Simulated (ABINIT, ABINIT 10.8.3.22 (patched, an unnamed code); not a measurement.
# Quasiparticle gap of BeTe (F-43m) in ABINIT

How does a plane-wave GW calculation on BeTe (F-43m) run from the first input to the gap?

Calculated with ABINIT 10.8.3.22 (patched build); LDA and many-body steps on it, plane waves.

Most raw output is cut from this account.

The database entry behind the starting cell differs from later determinations by our own check (an axis about 1.5 % short against later determinations), so it need not match the best structure at ambient conditions.

## (1) The starting structure

It takes space group F-43m (No. 216, cubic). The conventional cell has a = 5.540 Å, b = 5.540 Å, c = 5.540 Å, α = 90.00°, β = 90.00°, γ = 90.00°. Nearest to Be lie 4 Te at 2.40 Å. Nearest to Te lie 4 Be at 2.40 Å. Farther neighbours and most contacts between anions are not listed.

The cell and positions come from the Crystallography Open Database and are kept as given unless a step says otherwise. Spin-orbit coupling is left out unless a step names it.

## (2) Ground state

This step: ABINIT 10.8.3.22 (patched build); DFT, LDA, plane waves, norm-conserving pseudopotentials.

The ground-state density comes first.

Input file run.abi:

```
acell 3*1.0 Angstrom
rprim 
  0.000000000000 2.770000000000 2.770000000000
  2.770000000000 0.000000000000 2.770000000000
  2.770000000000 2.770000000000 -0.000000000000
ntypat 2
znucl 4 52
natom 2
typat 1 2
xred 
  0.000000000000 0.000000000000 0.000000000000
  0.250000000000 0.250000000000 0.250000000000
pp_dirpath "pseudos"
pseudos "Be.upf, Te.upf"
ecut 38
ngkpt 6 6 6
nshiftk 1
shiftk 0 0 0
kptopt 1
chksymbreak 0
nband 15
occopt 1
tolvrs 1e-10
nstep 60
prtwf 0
optforces 0
optstress 0
indata_prefix "in"
outdata_prefix "out"
tmpdata_prefix "tmp"
```

Launch:

```
> abinit run.abi > log
```

Run time: 20 s. Hardware: 1 MPI rank of Arm Neoverse V2, shared host; peak memory 0.08 GiB.

This step gave:

- total energy: -3224.2263 eV
- gap: 1.775 eV
- k of the valence top: 0, 0, 0
- k of the conduction bottom: 0.5, 0.5, 0
- least direct gap: 3.600 eV

The gap is indirect, with the least direct gap 1.83 eV higher.

## (3) Bands along the symmetry lines

The cheap functional maps the bands first; the places of the edges decide which points the dearer methods must see.

Input file run.abi:

```
acell 3*1.0 Angstrom
rprim 
  0.000000000000 2.770000000000 2.770000000000
  2.770000000000 0.000000000000 2.770000000000
  2.770000000000 2.770000000000 -0.000000000000
ntypat 2
znucl 4 52
natom 2
typat 1 2
xred 
  0.000000000000 0.000000000000 0.000000000000
  0.250000000000 0.250000000000 0.250000000000
pp_dirpath "pseudos"
pseudos "Be.upf, Te.upf"
ecut 38
iscf -2
irdden 1
kptopt 0
nkpt 50
kpt 
  0.00000000 0.00000000 0.00000000
  -0.06250000 -0.06250000 0.00000000
  -0.12500000 -0.12500000 0.00000000
  -0.18750000 -0.18750000 0.00000000
  -0.25000000 -0.25000000 0.00000000
  -0.31250000 -0.31250000 0.00000000
  -0.37500000 -0.37500000 0.00000000
  -0.43750000 -0.43750000 0.00000000
  -0.50000000 -0.50000000 0.00000000
  -0.48437500 -0.48437500 0.03125000
  -0.46875000 -0.46875000 0.06250000
  -0.45312500 -0.45312500 0.09375000
  -0.43750000 -0.43750000 0.12500000
  -0.42187500 -0.42187500 0.15625000
  -0.40625000 -0.40625000 0.18750000
  -0.39062500 -0.39062500 0.21875000
  -0.37500000 -0.37500000 0.25000000
  -0.37500000 0.00000000 0.37500000
  -0.32812500 0.00000000 0.32812500
  -0.28125000 0.00000000 0.28125000
  -0.23437500 0.00000000 0.23437500
  -0.18750000 0.00000000 0.18750000
  -0.14062500 0.00000000 0.14062500
  -0.09375000 0.00000000 0.09375000
  -0.04687500 0.00000000 0.04687500
  0.00000000 0.00000000 0.00000000
  0.00000000 0.00000000 0.06250000
  0.00000000 0.00000000 0.12500000
  0.00000000 0.00000000 0.18750000
  0.00000000 0.00000000 0.25000000
  0.00000000 0.00000000 0.31250000
  0.00000000 0.00000000 0.37500000
  0.00000000 0.00000000 0.43750000
  -0.00000000 -0.00000000 0.50000000
  -0.06250000 -0.03125000 0.46875000
  -0.12500000 -0.06250000 0.43750000
  -0.18750000 -0.09375000 0.40625000
  -0.25000000 -0.12500000 0.37500000
  -0.31250000 -0.15625000 0.34375000
  -0.37500000 -0.18750000 0.31250000
  -0.43750000 -0.21875000 0.28125000
  -0.50000000 -0.25000000 0.25000000
  -0.50000000 -0.28125000 0.21875000
  -0.50000000 -0.31250000 0.18750000
  -0.50000000 -0.34375000 0.15625000
  -0.50000000 -0.37500000 0.12500000
  -0.50000000 -0.40625000 0.09375000
  -0.50000000 -0.43750000 0.06250000
  -0.50000000 -0.46875000 0.03125000
  -0.50000000 -0.50000000 0.00000000
istwfk *1
nband 17
nbdbuf 2
tolwfr 1e-08
nstep 40
prtwf 0
prtvol 0
indata_prefix "in"
outdata_prefix "out"
tmpdata_prefix "tmp"
```

Launch:

```
> abinit run.abi > log
```

Elapsed: 32 s, on 1 MPI rank; peak memory 0.1 GiB.

This step gave:

| Item | Value |
| --- | --- |
| gap | 1.775 eV |
| k of the valence top | 0, 0, 0 |
| k of the conduction bottom | -0.5, -0.5, 0 |
| least direct gap | 3.600 eV |

The gap is 1.775 eV, as in the run before at this level.

Electronic bands along the path, in eV, zero at the top of the highest filled band:

```
    point  band 7  band 8  band 9  band 10  band 11  band 12  band 13  band 14
        Γ  -12.68    0.00    0.00     0.00     3.60     3.60     3.60     4.06
  halfway  -11.89   -2.99   -1.80    -1.80     2.52     4.41     6.61     6.61
        X  -10.71   -5.33   -2.82    -2.82     1.77     2.63    10.02    10.02
  halfway  -10.70   -5.22   -3.36    -2.70     2.15     3.31     9.38     9.47
        U  -10.73   -4.93   -4.16    -2.38     2.60     5.31     8.10     8.44
jump to K  -10.73   -4.93   -4.16    -2.38     2.60     5.31     8.10     8.44
  halfway  -11.82   -3.69   -2.41    -0.71     4.13     4.71     5.31     6.42
        Γ  -12.68    0.00    0.00     0.00     3.60     3.60     3.60     4.06
  halfway  -12.09   -3.48   -0.72    -0.72     3.42     4.52     4.52     7.24
        L  -11.23   -5.83   -1.20    -1.20     3.21     4.59     4.59     7.77
  halfway  -10.98   -5.38   -3.05    -2.04     4.17     4.47     6.86     7.94
        W  -10.67   -4.72   -3.96    -3.45     5.26     5.52     5.66     6.47
  halfway  -10.69   -5.11   -3.33    -3.16     2.89     3.63     8.48     8.70
        X  -10.71   -5.33   -2.82    -2.82     1.77     2.63    10.02    10.02
```

## (4) Empty states on the mesh, 4×4×4 mesh, 85 bands

The sums over transitions need many empty states on a uniform mesh; this step solves for them.

Input file run.abi:

```
acell 3*1.0 Angstrom
rprim 
  0.000000000000 2.770000000000 2.770000000000
  2.770000000000 0.000000000000 2.770000000000
  2.770000000000 2.770000000000 -0.000000000000
ntypat 2
znucl 4 52
natom 2
typat 1 2
xred 
  0.000000000000 0.000000000000 0.000000000000
  0.250000000000 0.250000000000 0.250000000000
pp_dirpath "pseudos"
pseudos "Be.upf, Te.upf"
ecut 38
ngkpt 4 4 4
nshiftk 1
shiftk 0 0 0
kptopt 1
chksymbreak 0
iscf -2
irdden 1
istwfk *1
nband 85
nbdbuf 6
tolwfr 1e-09
nstep 60
prtvol 0
indata_prefix "in"
outdata_prefix "out"
tmpdata_prefix "tmp"
```

Launch:

```
> abinit run.abi > log
```

Wall time 50 s (1 MPI rank); peak memory 0.09 GiB.

Numbers from this step:

| Quantity | Value |
| --- | --- |
| gap | 1.775 eV |
| k of the valence top | 0, 0, 0 |
| k of the conduction bottom | 0.5, 0.5, 0 |
| least direct gap | 3.600 eV |
| k points computed | 8 |
| lowest point of the top converged band, above the valence top | 70.0731 eV |

On this mesh the gap is 1.775 eV.

## (5) Screening, 4×4×4 mesh, 79 bands, screening to 176.9 eV

The RPA dielectric matrix is built and inverted for each q.

This step: RPA screening on LDA, plane waves, norm-conserving pseudopotentials.

Edit run.abi of step 4 so:

```diff
@@ -20,10 +20,11 @@
 chksymbreak 0
-iscf -2
-irdden 1
 istwfk *1
-nband 85
-nbdbuf 6
-tolwfr 1e-09
-nstep 60
-prtvol 0
+occopt 1
+irdwfk 1
+optdriver 3
+nband 79
+ecuteps 6.5
+inclvkb 2
+awtr 1
+symchi 1
 indata_prefix "in"
```

Launch:

```
> abinit run.abi > log
```

It took 59 s on 1 MPI rank; peak memory 0.36 GiB.

This step gave:

```
ε∞ with local fields, on this mesh, along the program's q direction : 9.293
the same without local fields                                       : 10.57
plasma frequency                                                    : 25.47 eV
plane waves in the screening matrix                                 : 259
```

Local fields lower ε∞ by 12 %. On a Γ-centred mesh this coarse the value itself is usually too large, while a short band sum pulls it down.

## (6) Self-energy, 4×4×4 mesh, 79 bands, screening to 176.9 eV

The self-energy is evaluated for the states that the input lists, and the levels follow from it, in one-shot runs by the linearised quasiparticle equation.

This step: G0W0 on LDA, plane waves, norm-conserving pseudopotentials.

Edit run.abi of step 5 so:

```diff
@@ -23,8 +23,17 @@
 irdwfk 1
-optdriver 3
+optdriver 4
 nband 79
+gwcalctyp 0
+ecutsigx 38
+symsigma 1
+nkptgw 2
+kptgw 
+  0.0000000000 0.0000000000 0.0000000000
+  0.5000000000 0.5000000000 0.0000000000
+bdgw 
+  8 13
+  9 12
 ecuteps 6.5
-inclvkb 2
-awtr 1
-symchi 1
+irdscr 1
+ppmodel 1
 indata_prefix "in"
```

Launch:

```
> abinit run.abi > log
```

Run time: 24 s. Hardware: 1 MPI rank; peak memory 0.39 GiB.

This step gave:

| Item | Value |
| --- | --- |
| G0W0 gap on the points computed | 3.144 eV |
| starting gap on the mesh | 1.775 eV |
| k of the valence top | 0, 0, 0 |
| k of the conduction bottom | 0.5, 0.5, 0 |
| Z at the valence top | 0.805 |
| Z at the conduction bottom | 0.817 |
| least direct G0W0 gap on the computed points | 5.193 eV |

The gap on the mesh goes from 1.77 eV to 3.14 eV, a correction of +1.37 eV.

Limits: finite bands, cutoff and mesh; exchange with frozen shells missing; no spin-orbit coupling; coarse k mesh. v1 is the top filled band, c1 the lowest empty one. Levels before and after the correction, in eV, zero at the valence-band top of each column:

```
           conduction bottom  valence top
Kohn-Sham               1.77         0.00
     G0W0               3.14         0.00
```

```
                       level  energy (eV)
Kohn-Sham            Γ v3-v1        0.000
Kohn-Sham            Γ c1-c3        3.600
Kohn-Sham  (0.5 0.5 0) v2-v1       -2.817
Kohn-Sham     (0.5 0.5 0) c1        1.775
Kohn-Sham     (0.5 0.5 0) c2        2.630
     G0W0            Γ v3-v1        0.000
     G0W0            Γ c1-c3        5.193
     G0W0  (0.5 0.5 0) v2-v1       -2.850
     G0W0     (0.5 0.5 0) c1        3.144
     G0W0     (0.5 0.5 0) c2        4.108
```

## (7) Where the time went

Times are wall times on 1 MPI rank of Arm Neoverse V2, shared host, good to a factor of about two.

```
                          step  time  share  memory (GiB)
                  ground state  20 s   11 %          0.08
bands along the symmetry lines  32 s   17 %           0.1
      empty states on the mesh  50 s   27 %          0.09
                     screening  59 s   32 %          0.36
                   self-energy  24 s   13 %          0.39
```

## (8) Results

```yaml
lda_gap: 1.77 eV, indirect
g0w0_gap_on_the_mesh: 3.14 eV
gw_settings: 4×4×4 mesh, 79 bands, screening to 176.9 eV, Godby-Needs plasmon pole
known_limits: not at the basis limit; exchange with frozen shells missing; no spin-orbit coupling; coarse k mesh
```

G0W0 moves the gap on the mesh from 1.77 eV to 3.14 eV (+1.37 eV), with Z of 0.81 and 0.82 at the edges. Local fields lower the RPA ε∞ on this mesh from 10.57 to 9.29; a Γ-centred mesh this coarse tends to raise both, most where the direct gap is narrow, while a short band sum lowers them. Only 2 of the mesh's irreducible points were corrected, so a valley elsewhere could overtake. Bands and cutoff are finite, so the gap is not at the basis limit. The miss can reach some tenths of an eV and take either sign; the mesh is an error of its own. In the G0W0 run levels were corrected at 2 k points alone, so a gap called «on the mesh» is the least over those, and an edge elsewhere would be missed. The 4×4×4 mesh is coarse for this cell, which bears on the long-range parts of exchange and screening. The norm-conserving file of at least one element keeps a d shell over frozen s and p shells of the same row. Exchange with those shells is missing from the self-energy, an error of 0.3 to 0.9 eV in cases checked, whose sign depends on which edge lies on those atoms. The many-body steps are scalar-relativistic: spin-orbit coupling is not in them.

[Paths, hosts, dates, memory and timing lines, banners, echoed tables and standing remarks are left out of the program output.]

[Logs are printed without paths, hosts, clocks, repeated set-up lines and the standing remarks that a program may print on its own settings, such as how far it seeks lower states.]

[Runs of the session that timed out or met a known fault of the program may be left out.]

[Hosts, paths, dates, database ids (printed as entryN), source tags and the programs' standing remarks are cut or masked in the printed files.]

[G0W0 gaps are taken among the corrected bands and points alone; a level outside them can change the order at an edge.]

[Where the unnamed code stands beside ABINIT at settings called matched, ABINIT's density can come from a denser mesh and the files from another edition; pairs whose starting gaps differed by over 0.03 eV were left out, so agreement reads better than it is.]
